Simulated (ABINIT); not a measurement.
# A GW chain in ABINIT: PbI2 (P-3m1), part 2 of 3

Aim: the G0W0 gap of PbI2 (P-3m1) on PBE with spin-orbit coupling, step by step.

ABINIT 10.8.3; PBE and many-body steps on it, plane waves. Known limits of the many-body steps: not at the basis limit; exchange with frozen shells missing; screening head approximate; coarse k mesh.

So far. Step 2 (Ground state): The gap is direct, at (0.000, 0.000, 0.500).

**3. Bands along the symmetry lines**

Level of this step: DFT, PBE with spin-orbit coupling, plane waves, norm-conserving pseudopotentials (ABINIT).

The cheap functional maps the bands first; the places of the edges decide which points the dearer methods must see.

Contents of run.abi:

```
acell 3*1.0 Angstrom
rprim 
  4.554999999978 0.000000000005 0.000000000000
  -2.277499999993 3.944745714217 0.000000000000
  0.000000000000 0.000000000000 6.977000000000
ntypat 2
znucl 82 53
natom 3
typat 1 2 2
xred 
  0.000000000000 0.000000000000 0.000000000000
  0.333333333333 0.666666666667 0.265000000000
  0.666666666667 0.333333333333 0.735000000000
pp_dirpath "pseudos"
pseudos "Pb.upf, I.upf"
ecut 31
nspinor 2
iscf -2
irdden 1
kptopt 0
nkpt 39
kpt 
  0.00000000 0.00000000 0.00000000
  0.12500000 0.00000000 0.00000000
  0.25000000 0.00000000 0.00000000
  0.37500000 0.00000000 0.00000000
  0.50000000 0.00000000 0.00000000
  0.45833333 0.08333333 0.00000000
  0.41666666 0.16666666 0.00000000
  0.37500000 0.25000000 0.00000000
  0.33333333 0.33333333 0.00000000
  0.25000000 0.25000000 0.00000000
  0.16666666 0.16666666 0.00000000
  0.08333333 0.08333333 0.00000000
  0.00000000 0.00000000 0.00000000
  0.00000000 0.00000000 0.12500000
  0.00000000 0.00000000 0.25000000
  0.00000000 0.00000000 0.37500000
  0.00000000 0.00000000 0.50000000
  0.12500000 0.00000000 0.50000000
  0.25000000 0.00000000 0.50000000
  0.37500000 0.00000000 0.50000000
  0.50000000 0.00000000 0.50000000
  0.45833333 0.08333333 0.50000000
  0.41666666 0.16666666 0.50000000
  0.37500000 0.25000000 0.50000000
  0.33333333 0.33333333 0.50000000
  0.25000000 0.25000000 0.50000000
  0.16666666 0.16666666 0.50000000
  0.08333333 0.08333333 0.50000000
  0.00000000 0.00000000 0.50000000
  0.50000000 0.00000000 0.50000000
  0.50000000 0.00000000 0.37500000
  0.50000000 0.00000000 0.25000000
  0.50000000 0.00000000 0.12500000
  0.50000000 -0.00000000 0.00000000
  0.33333333 0.33333333 0.50000000
  0.33333333 0.33333333 0.37500000
  0.33333333 0.33333333 0.25000000
  0.33333333 0.33333333 0.12500000
  0.33333333 0.33333333 0.00000000
istwfk *1
nband 44
nbdbuf 6
tolwfr 1e-08
nstep 40
prtwf 0
prtvol 0
indata_prefix "in"
outdata_prefix "out"
tmpdata_prefix "tmp"
```

On the command line:

```console
$ OMP_NUM_THREADS=1 mpirun -n 4 abinit run.abi > log
```

Numbers of over 12 decimals in the logs are rounded to 6 here.

The log of the run:

```text
.Version 10.8.3 of ABINIT. v10.8.2 released Aug 2026.

 Symmetries : space group P-3 m 1 (#164); Bravais hP (primitive hexag.)
[... echo of the input left out ...]
== DATASET  1 ==================================================================
-   mpi_nproc: 4, omp_nthreads: 1 (-1 if OMP is not activated)

--- !DatasetInfo
iteration_state: {dtset: 1, }
dimensions: {natom: 3, nkpt: 39, mband: 44, nsppol: 1, nspinor: 2, nspden: 1, mpw: 7018, }
cutoff_energies: {ecut:  31.0, pawecutdg:  -1.0, }
electrons: {nelect:   2.80000000E+01, charge:   0.00000000E+00, occopt:   1.00000000E+00, tsmear:   1.00000000E-02, }

 Real(R)+Recip(G) space primitive vectors, cartesian coordinates (Bohr,Bohr^-1):
 R(1)=  8.6077025  0.0000000  0.0000000  G(1)=  0.1161750  0.0670737  0.0000000
 R(2)= -4.3038513  7.4544890  0.0000000  G(2)=  0.0000000  0.1341474  0.0000000
 R(3)=  0.0000000  0.0000000 13.1846192  G(3)=  0.0000000  0.0000000  0.0758460
 Unit cell volume ucvol=  8.4600459E+02 bohr^3
 Angles (23,13,12)=  9.00000000E+01  9.00000000E+01  1.20000000E+02 degrees

 getcut: wavevector=  0.0000  0.0000  0.0000  ngfft=  45  45  72
         ecut(hartree)=     31.000   => boxcut(ratio)=   2.03948

--- Pseudopotential description ------------------------------------------------
- Pb Generated using ONCVPSP code by D. R. Hamann
- 82.00000  14.00000  180423                  znucl, zion, pspdat
12 -101130 2 -1 1782                          pspcod,pspxc,lmax,lloc,mmax
     nproj     2     4     3     0
     spin-orbit psp
        nprojso     4     3     0
  pspatm : epsatm=   44.50304728
         --- l  ekb(1:nproj) -->
             0    0.971978    5.381828
             1    4.378595    0.617448    0.055848    0.011093
             2   -3.239217   -0.842415   -0.000079
  spin-orbit 1    0.762439   -0.691061    0.170868   -0.074416
  spin-orbit 2    0.117451    0.040302   -0.001054
 pspatm: atomic psp has been read  and splines computed

- I Generated using ONCVPSP code by D. R. Hamann
- 53.00000   7.00000  180423                  znucl, zion, pspdat
12 -101130 2 -1 1210                          pspcod,pspxc,lmax,lloc,mmax
     nproj     2     4     4     0
     spin-orbit psp
        nprojso     4     4     0
  pspatm : epsatm=   19.15675463
         --- l  ekb(1:nproj) -->
             0    0.912828    5.952026
             1    3.997763    0.747877    0.008227    0.000022
             2    4.180861    0.714097    0.003511    0.000039
  spin-orbit 1   -0.419626    0.211238    0.050102   -0.000483
  spin-orbit 2    0.305294   -0.042129    0.013865   -0.001013
 pspatm: atomic psp has been read  and splines computed

--------------------------------------------------------------------------------

================================================================================
 prteigrs : about to open file out_EIG
 Non-SCF case, kpt    1 (  0.00000  0.00000  0.00000), residuals and eigenvalues=
[...]
Non-SCF case, kpt    3 (  0.25000  0.00000  0.00000), residuals and eigenvalues=
[...]
3.8139E-01  3.8297E-01
[...]
Non-SCF case, kpt   38 (  0.33333  0.33333  0.12500), residuals and eigenvalues=
[...]
3.8914E-01  3.8914E-01
 Non-SCF case, kpt   39 (  0.33333  0.33333  0.00000), residuals and eigenvalues=
[...]
2.1665E-01  2.1665E-01  2.2534E-01  2.2534E-01  2.8417E-01  2.8417E-01
  3.1283E-01  3.1283E-01  3.1296E-01  3.1296E-01  3.8463E-01  3.8464E-01
  3.8719E-01  3.8719E-01

--- !ResultsGS
iteration_state: {dtset: 1, }
comment   : Summary of ground state results
lattice_vectors:
- [  8.6077025,   0.0000000,   0.0000000, ]
- [ -4.3038513,   7.4544890,   0.0000000, ]
- [  0.0000000,   0.0000000,  13.1846192, ]
lattice_lengths: [   8.60770,    8.60770,   13.18462, ]
lattice_angles: [ 90.000,  90.000, 120.000, ] # degrees, (23, 13, 12)
lattice_volume:   8.4600459E+02
convergence: {deltae:  0.000E+00, res2:  0.000E+00, residm:  9.946E-09, diffor:  0.000E+00, }
etotal    :  -9.61934852E+01
entropy   :   0.00000000E+00
fermie    :   5.36700430E-02
cartesian_stress_tensor: null
pressure_GPa: null
xred      :
- [  0.0000E+00,   0.0000E+00,   0.0000E+00, Pb]
- [  3.3333E-01,   6.6667E-01,   2.6500E-01,  I]
- [  6.6667E-01,   3.3333E-01,   7.3500E-01,  I]
cartesian_forces: null
force_length_stats: {min: null, max: null, mean: null, }

 Integrated electronic density in atomic spheres:
 ------------------------------------------------
 Atom  Sphere_radius  Integrated_density
    1        2.00000         10.05947444
[...]
================================================================================

 ----iterations are completed or convergence reached----

 Mean square residual over all n,k,spin=   46.325E-10; max=  99.461E-10
 reduced coordinates (array xred) for    3 atoms
[...]
0.333333333333      0.666666666667      0.265000000000
       0.666666666667      0.333333333333      0.735000000000

 cartesian coordinates (angstrom) at end:
[...]
length scales=  1.889726125908  1.889726125908  1.889726125908 bohr
              =  1.000000000000  1.000000000000  1.000000000000 angstroms
 prteigrs : about to open file out_EIG
 Eigenvalues (hartree) for nkpt=  39  k points:
 kpt#   1, nband= 44, wtk=  1.00000, kpt=  0.0000  0.0000  0.0000 (reduced coord)
[...]
kpt#   2, nband= 44, wtk=  1.00000, kpt=  0.1250  0.0000  0.0000 (reduced coord)
[...]
kpt#   3, nband= 44, wtk=  1.00000, kpt=  0.2500  0.0000  0.0000 (reduced coord)
[...]
kpt#  38, nband= 44, wtk=  1.00000, kpt=  0.3333  0.3333  0.1250 (reduced coord)
[...]
0.38598    0.38599    0.38914    0.38914
 kpt#  39, nband= 44, wtk=  1.00000, kpt=  0.3333  0.3333  0.0000 (reduced coord)
[...]
-0.00906   -0.00906    0.02489    0.02489    0.18004    0.18004    0.21665    0.21665
   0.22534    0.22534    0.28417    0.28417    0.31283    0.31283    0.31296    0.31296
   0.38463    0.38464    0.38719    0.38719

== END DATASET(S) ==============================================================
================================================================================

 -outvars: echo values of variables after computation  --------
            nband          44
             nkpt          39
          spgroup         164
 [... the other variables as echoed above ...]

 Calculation completed.
```

Run time: 2.7 min. Hardware: 4 MPI ranks of Arm Neoverse V1, shared host; peak memory 0.68 GiB; 11 min of CPU time.

Numbers from this step:

* gap: 1.430 eV
* k of the valence top: 0, 0, 0.5
* k of the conduction bottom: 0, 0, 0.5
* least direct gap: 1.430 eV

The gap is 1.430 eV, as in the run before at this level.

Electronic bands along the path, in eV, zero at the top of the highest filled band:

| point | band 25 | band 26 | band 27 | band 28 | band 29 | band 30 | band 31 | band 32 |
| --- | --- | --- | --- | --- | --- | --- | --- | --- |
| Γ | -0.79 | -0.79 | -0.60 | -0.60 | 1.61 | 1.61 | 3.09 | 3.09 |
| halfway | -0.66 | -0.66 | -0.24 | -0.24 | 2.17 | 2.17 | 3.47 | 3.47 |
| M | -0.95 | -0.95 | -0.37 | -0.37 | 2.34 | 2.34 | 3.66 | 3.66 |
| halfway | -1.31 | -1.31 | -0.59 | -0.59 | 2.97 | 2.97 | 3.99 | 3.99 |
| K | -1.71 | -1.71 | -0.78 | -0.78 | 3.44 | 3.44 | 4.43 | 4.43 |
| halfway | -0.85 | -0.85 | -0.31 | -0.31 | 2.51 | 2.51 | 3.59 | 3.59 |
| Γ | -0.79 | -0.79 | -0.60 | -0.60 | 1.61 | 1.61 | 3.09 | 3.09 |
| halfway | -0.66 | -0.66 | -0.24 | -0.24 | 1.52 | 1.52 | 2.98 | 2.98 |
| A | -0.60 | -0.60 | 0.00 | 0.00 | 1.43 | 1.43 | 2.88 | 2.88 |
| halfway | -1.04 | -1.04 | -0.49 | -0.49 | 2.43 | 2.43 | 3.74 | 3.74 |
| L | -1.14 | -1.14 | -0.66 | -0.66 | 2.64 | 2.64 | 3.55 | 3.55 |
| halfway | -0.94 | -0.94 | -0.42 | -0.42 | 2.65 | 2.65 | 3.61 | 3.61 |
| H | -0.88 | -0.88 | -0.14 | -0.14 | 2.57 | 2.57 | 3.52 | 3.52 |
| halfway | -1.02 | -1.02 | -0.32 | -0.32 | 2.48 | 2.48 | 3.88 | 3.88 |
| A | -0.60 | -0.60 | 0.00 | 0.00 | 1.43 | 1.43 | 2.88 | 2.88 |
| jump to L | -1.14 | -1.14 | -0.66 | -0.66 | 2.64 | 2.64 | 3.55 | 3.55 |
| halfway | -0.92 | -0.92 | -0.69 | -0.69 | 2.54 | 2.54 | 3.77 | 3.77 |
| M | -0.95 | -0.95 | -0.37 | -0.37 | 2.34 | 2.34 | 3.66 | 3.66 |
| jump to H | -0.88 | -0.88 | -0.14 | -0.14 | 2.57 | 2.57 | 3.52 | 3.52 |
| halfway | -1.27 | -1.27 | -0.46 | -0.46 | 3.02 | 3.02 | 3.96 | 3.96 |
| K | -1.71 | -1.71 | -0.78 | -0.78 | 3.44 | 3.44 | 4.43 | 4.43 |

**4. Empty states on the mesh, 3×3×2 mesh, 216 bands**

The sums over transitions need many empty states on a uniform mesh; this step solves for them.

Contents of run.abi:

```
acell 3*1.0 Angstrom
rprim 
  4.554999999978 0.000000000005 0.000000000000
  -2.277499999993 3.944745714217 0.000000000000
  0.000000000000 0.000000000000 6.977000000000
ntypat 2
znucl 82 53
natom 3
typat 1 2 2
xred 
  0.000000000000 0.000000000000 0.000000000000
  0.333333333333 0.666666666667 0.265000000000
  0.666666666667 0.333333333333 0.735000000000
pp_dirpath "pseudos"
pseudos "Pb.upf, I.upf"
ecut 31
nspinor 2
ngkpt 3 3 2
nshiftk 1
shiftk 0 0 0
kptopt 1
chksymbreak 0
iscf -2
irdden 1
istwfk *1
nband 216
nbdbuf 18
tolwfr 1e-09
nstep 60
prtvol 0
indata_prefix "in"
outdata_prefix "out"
tmpdata_prefix "tmp"
```

The log of the run:

```text
.Version 10.8.3 of ABINIT. v10.8.2 released Aug 2026.

 Symmetries : space group P-3 m 1 (#164); Bravais hP (primitive hexag.)
[... echo of the input left out ...]
== DATASET  1 ==================================================================
-   mpi_nproc: 4, omp_nthreads: 1 (-1 if OMP is not activated)

--- !DatasetInfo
iteration_state: {dtset: 1, }
dimensions: {natom: 3, nkpt: 6, mband: 216, nsppol: 1, nspinor: 2, nspden: 1, mpw: 7018, }
cutoff_energies: {ecut:  31.0, pawecutdg:  -1.0, }
electrons: {nelect:   2.80000000E+01, charge:   0.00000000E+00, occopt:   1.00000000E+00, tsmear:   1.00000000E-02, }

 Real(R)+Recip(G) space primitive vectors, cartesian coordinates (Bohr,Bohr^-1):
 R(1)=  8.6077025  0.0000000  0.0000000  G(1)=  0.1161750  0.0670737  0.0000000
 R(2)= -4.3038513  7.4544890  0.0000000  G(2)=  0.0000000  0.1341474  0.0000000
 R(3)=  0.0000000  0.0000000 13.1846192  G(3)=  0.0000000  0.0000000  0.0758460
 Unit cell volume ucvol=  8.4600459E+02 bohr^3
 Angles (23,13,12)=  9.00000000E+01  9.00000000E+01  1.20000000E+02 degrees

 getcut: wavevector=  0.0000  0.0000  0.0000  ngfft=  45  45  72
         ecut(hartree)=     31.000   => boxcut(ratio)=   2.03948

--- Pseudopotential description ------------------------------------------------
- Pb Generated using ONCVPSP code by D. R. Hamann
- 82.00000  14.00000  180423                  znucl, zion, pspdat
12 -101130 2 -1 1782                          pspcod,pspxc,lmax,lloc,mmax
     nproj     2     4     3     0
     spin-orbit psp
        nprojso     4     3     0
  pspatm : epsatm=   44.50304728
         --- l  ekb(1:nproj) -->
             0    0.971978    5.381828
             1    4.378595    0.617448    0.055848    0.011093
             2   -3.239217   -0.842415   -0.000079
  spin-orbit 1    0.762439   -0.691061    0.170868   -0.074416
  spin-orbit 2    0.117451    0.040302   -0.001054
 pspatm: atomic psp has been read  and splines computed

- I Generated using ONCVPSP code by D. R. Hamann
- 53.00000   7.00000  180423                  znucl, zion, pspdat
12 -101130 2 -1 1210                          pspcod,pspxc,lmax,lloc,mmax
     nproj     2     4     4     0
     spin-orbit psp
        nprojso     4     4     0
  pspatm : epsatm=   19.15675463
         --- l  ekb(1:nproj) -->
             0    0.912828    5.952026
             1    3.997763    0.747877    0.008227    0.000022
             2    4.180861    0.714097    0.003511    0.000039
  spin-orbit 1   -0.419626    0.211238    0.050102   -0.000483
  spin-orbit 2    0.305294   -0.042129    0.013865   -0.001013
 pspatm: atomic psp has been read  and splines computed

--------------------------------------------------------------------------------

================================================================================
 prteigrs : about to open file out_EIG
 Non-SCF case, kpt    1 (  0.00000  0.00000  0.00000), residuals and eigenvalues=
  8.33E-11  9.08E-10  5.95E-11  7.44E-11  1.05E-10  6.73E-10  8.53E-11  2.45E-10
  5.97E-11  8.68E-11  2.95E-10  6.65E-10  2.79E-10  4.95E-10  4.35E-10  5.90E-10
  2.09E-10  7.58E-10  2.13E-10  5.44E-10  1.60E-10  2.48E-10  3.81E-10  8.39E-10
[...]
-5.9300E-01 -5.9300E-01 -5.9299E-01 -5.9299E-01 -4.9904E-01 -4.9904E-01
 -4.9861E-01 -4.9861E-01 -4.9836E-01 -4.9836E-01 -4.0112E-01 -4.0112E-01
 -3.7406E-01 -3.7406E-01 -2.0244E-01 -2.0244E-01 -1.7219E-02 -1.7219E-02
[...]
1.5671E+00  1.5671E+00  1.5885E+00  1.5885E+00  1.6071E+00  1.6071E+00
  1.6460E+00  1.6461E+00  1.6488E+00  1.6493E+00  1.6572E+00  1.6572E+00
 prteigrs : prtvol=0 or 1, do not print more k-points.

--- !ResultsGS
iteration_state: {dtset: 1, }
comment   : Summary of ground state results
lattice_vectors:
- [  8.6077025,   0.0000000,   0.0000000, ]
- [ -4.3038513,   7.4544890,   0.0000000, ]
- [  0.0000000,   0.0000000,  13.1846192, ]
lattice_lengths: [   8.60770,    8.60770,   13.18462, ]
lattice_angles: [ 90.000,  90.000, 120.000, ] # degrees, (23, 13, 12)
lattice_volume:   8.4600459E+02
convergence: {deltae:  0.000E+00, res2:  0.000E+00, residm:  9.918E-10, diffor:  0.000E+00, }
etotal    :  -9.61934852E+01
entropy   :   0.00000000E+00
fermie    :   5.36700430E-02
cartesian_stress_tensor: null
pressure_GPa: null
xred      :
- [  0.0000E+00,   0.0000E+00,   0.0000E+00, Pb]
- [  3.3333E-01,   6.6667E-01,   2.6500E-01,  I]
- [  6.6667E-01,   3.3333E-01,   7.3500E-01,  I]
cartesian_forces: null
force_length_stats: {min: null, max: null, mean: null, }

 Integrated electronic density in atomic spheres:
 ------------------------------------------------
 Atom  Sphere_radius  Integrated_density
    1        2.00000         10.05947444
[...]
================================================================================

 ----iterations are completed or convergence reached----

 Mean square residual over all n,k,spin=   50.451E-11; max=  99.184E-11
 reduced coordinates (array xred) for    3 atoms
[...]
0.333333333333      0.666666666667      0.265000000000
       0.666666666667      0.333333333333      0.735000000000

 cartesian coordinates (angstrom) at end:
    1      0.000000     0.000000     0.000000
    2     -2.67e-12     2.629830     1.848905
    3      2.277500     1.314915     5.128095
 length scales=  1.889726125908  1.889726125908  1.889726125908 bohr
              =  1.000000000000  1.000000000000  1.000000000000 angstroms
 prteigrs : about to open file out_EIG
 Eigenvalues (hartree) for nkpt=   6  k points:
 kpt#   1, nband=216, wtk=  0.05556, kpt=  0.0000  0.0000  0.0000 (reduced coord)
[...]
1.52791    1.52791    1.53136    1.53136    1.56711    1.56711    1.58850    1.58850
   1.60708    1.60708    1.64597    1.64608    1.64883    1.64932    1.65718    1.65722
 prteigrs : prtvol=0 or 1, do not print more k-points.

== END DATASET(S) ==============================================================
================================================================================

 -outvars: echo values of variables after computation  --------
            nband         216
             nkpt           6
          spgroup         164
 [... the other variables as echoed above ...]

 Calculation completed.
```

Elapsed: 7 min, on 4 MPI ranks; peak memory 0.61 GiB; 28 min of CPU time.

This step gave:

```
gap                                                           : 1.430 eV
k of the valence top                                          : 0, 0, 0.5
k of the conduction bottom                                    : 0, 0, 0.5
least direct gap                                              : 1.430 eV
k points computed                                             : 6
lowest point of the top converged band, above the valence top : 39.13 eV
```

On this mesh the gap is 1.430 eV.

**5. Screening, 3×3×2 mesh, 198 bands, screening to 98 eV**

The RPA dielectric matrix is built and inverted for each q.

This step: RPA screening on PBE with spin-orbit coupling, plane waves, norm-conserving pseudopotentials.

Changes to run.abi since step 4:

```diff
@@ -22,10 +22,11 @@
 chksymbreak 0
-iscf -2
-irdden 1
 istwfk *1
-nband 216
-nbdbuf 18
-tolwfr 1e-09
-nstep 60
-prtvol 0
+occopt 1
+irdwfk 1
+optdriver 3
+nband 198
+ecuteps 3.6
+inclvkb 0
+awtr 1
+symchi 1
 indata_prefix "in"
```

The log of the run:

```text
.Version 10.8.3 of ABINIT. v10.8.2 released Aug 2026.

 Symmetries : space group P-3 m 1 (#164); Bravais hP (primitive hexag.)
[... echo of the input left out ...]
== DATASET  1 ==================================================================
-   mpi_nproc: 4, omp_nthreads: 1 (-1 if OMP is not activated)

--- !DatasetInfo
iteration_state: {dtset: 1, }
dimensions: {natom: 3, nkpt: 6, mband: 198, nsppol: 1, nspinor: 2, nspden: 1, mpw: 7018, }
cutoff_energies: {ecut:  31.0, pawecutdg:  -1.0, }
electrons: {nelect:   2.80000000E+01, charge:   0.00000000E+00, occopt:   1.00000000E+00, tsmear:   1.00000000E-02, }

 SCREENING: Calculation of the susceptibility and dielectric matrices

 Based on a program developped by R.W. Godby, V. Olevano, G. Onida, and L. Reining.
 Incorporated in ABINIT by V. Olevano, G.-M. Rignanese, and M. Torrent.
.Using double precision arithmetic ; gwpc =  8

[... cell and pseudopotentials left out ...]
--------------------------------------------------------------------------------

 ==== K-mesh for the wavefunctions ====
 Number of points in the irreducible wedge :     6
[... list of points left out ...]
 Together with 12 symmetry operations and time-reversal symmetry
 yields    18 points in the full Brillouin Zone.

 ==== Q-mesh for the screening function ====
 Number of points in the irreducible wedge :     6
[... list of points left out ...]
 Together with 12 symmetry operations and time-reversal symmetry
 yields    18 points in the full Brillouin Zone.

 setmesh: FFT mesh size selected  =    25x   25x   45
          total number of points  =        28125

 vcoul_init : cutoff-mode = AUXILIARY_FUNCTION
 q-points for optical limit:   1
     1)      0.000010    0.000020    0.000030

- screening: taking advantage of time-reversal symmetry
- Maximum band index for partially occupied states nbvw = 28
- Remaining bands to be divided among processors   nbcw = 170
- Number of bands treated by each node ~42

 Number of electrons calculated from density =   28.0000; Expected =   28.0000
 average of density, n =  0.033097
 r_s =    1.9322
 omega_plasma =   17.5488 [eV]

 calculating chi0 at frequencies [eV] :
  1    0.000000E+00    0.000000E+00
  2    0.000000E+00    1.754883E+01

--------------------------------------------------------------------------------
  q-point number  1        q = ( 0.000000, 0.000000, 0.000000) [r.l.u.]
--------------------------------------------------------------------------------
[... chi0 elements left out ...]
 For q-point:  0.000010 0.000020 0.000030
  dielectric constant =   6.2262
  dielectric constant without local fields =   7.4176

  Average fulfillment of the sum rule on Im[epsilon] for q-point    1 :     79.90  [%]
[... wings left out ...]
  q-point number  2        q = ( 0.333333, 0.000000, 0.000000) [r.l.u.]
--------------------------------------------------------------------------------
[... chi0 elements left out ...]
  Average fulfillment of the sum rule on Im[epsilon] for q-point    2 :     89.18  [%]

 [... 4 further q-points ...]
```

It took 1.8 min on 4 MPI ranks; peak memory 2.1 GiB; 7.3 min of CPU time.

This step gave:

- ε∞ with local fields, on this mesh, along the program's q direction: 6.226
- the same without local fields: 7.418
- plasma frequency: 17.55 eV
- plane waves in the screening matrix: 287

Local fields lower ε∞ by 16 %. On a Γ-centred mesh this coarse the value itself is usually too large, while a short band sum pulls it down.

(Continued in part 3 of 3.)

[Paths, hosts, dates, memory and timing lines, banners, echoed tables and standing remarks are left out of the program output.]

[Logs are printed without paths, hosts, clocks, repeated set-up lines and the standing remarks that a program may print on its own settings, such as how far it seeks lower states.]

[Runs of the session that timed out or met a known fault of the program may be left out.]

[Hosts, paths, dates, database ids (printed as entryN), source tags and the programs' standing remarks are cut or masked in the printed files.]

[G0W0 gaps are taken among the corrected bands and points alone; a level outside them can change the order at an edge.]

[Where the unnamed code stands beside ABINIT at settings called matched, ABINIT's density can come from a denser mesh and the files from another edition; pairs whose starting gaps differed by over 0.03 eV were left out, so agreement reads better than it is.]
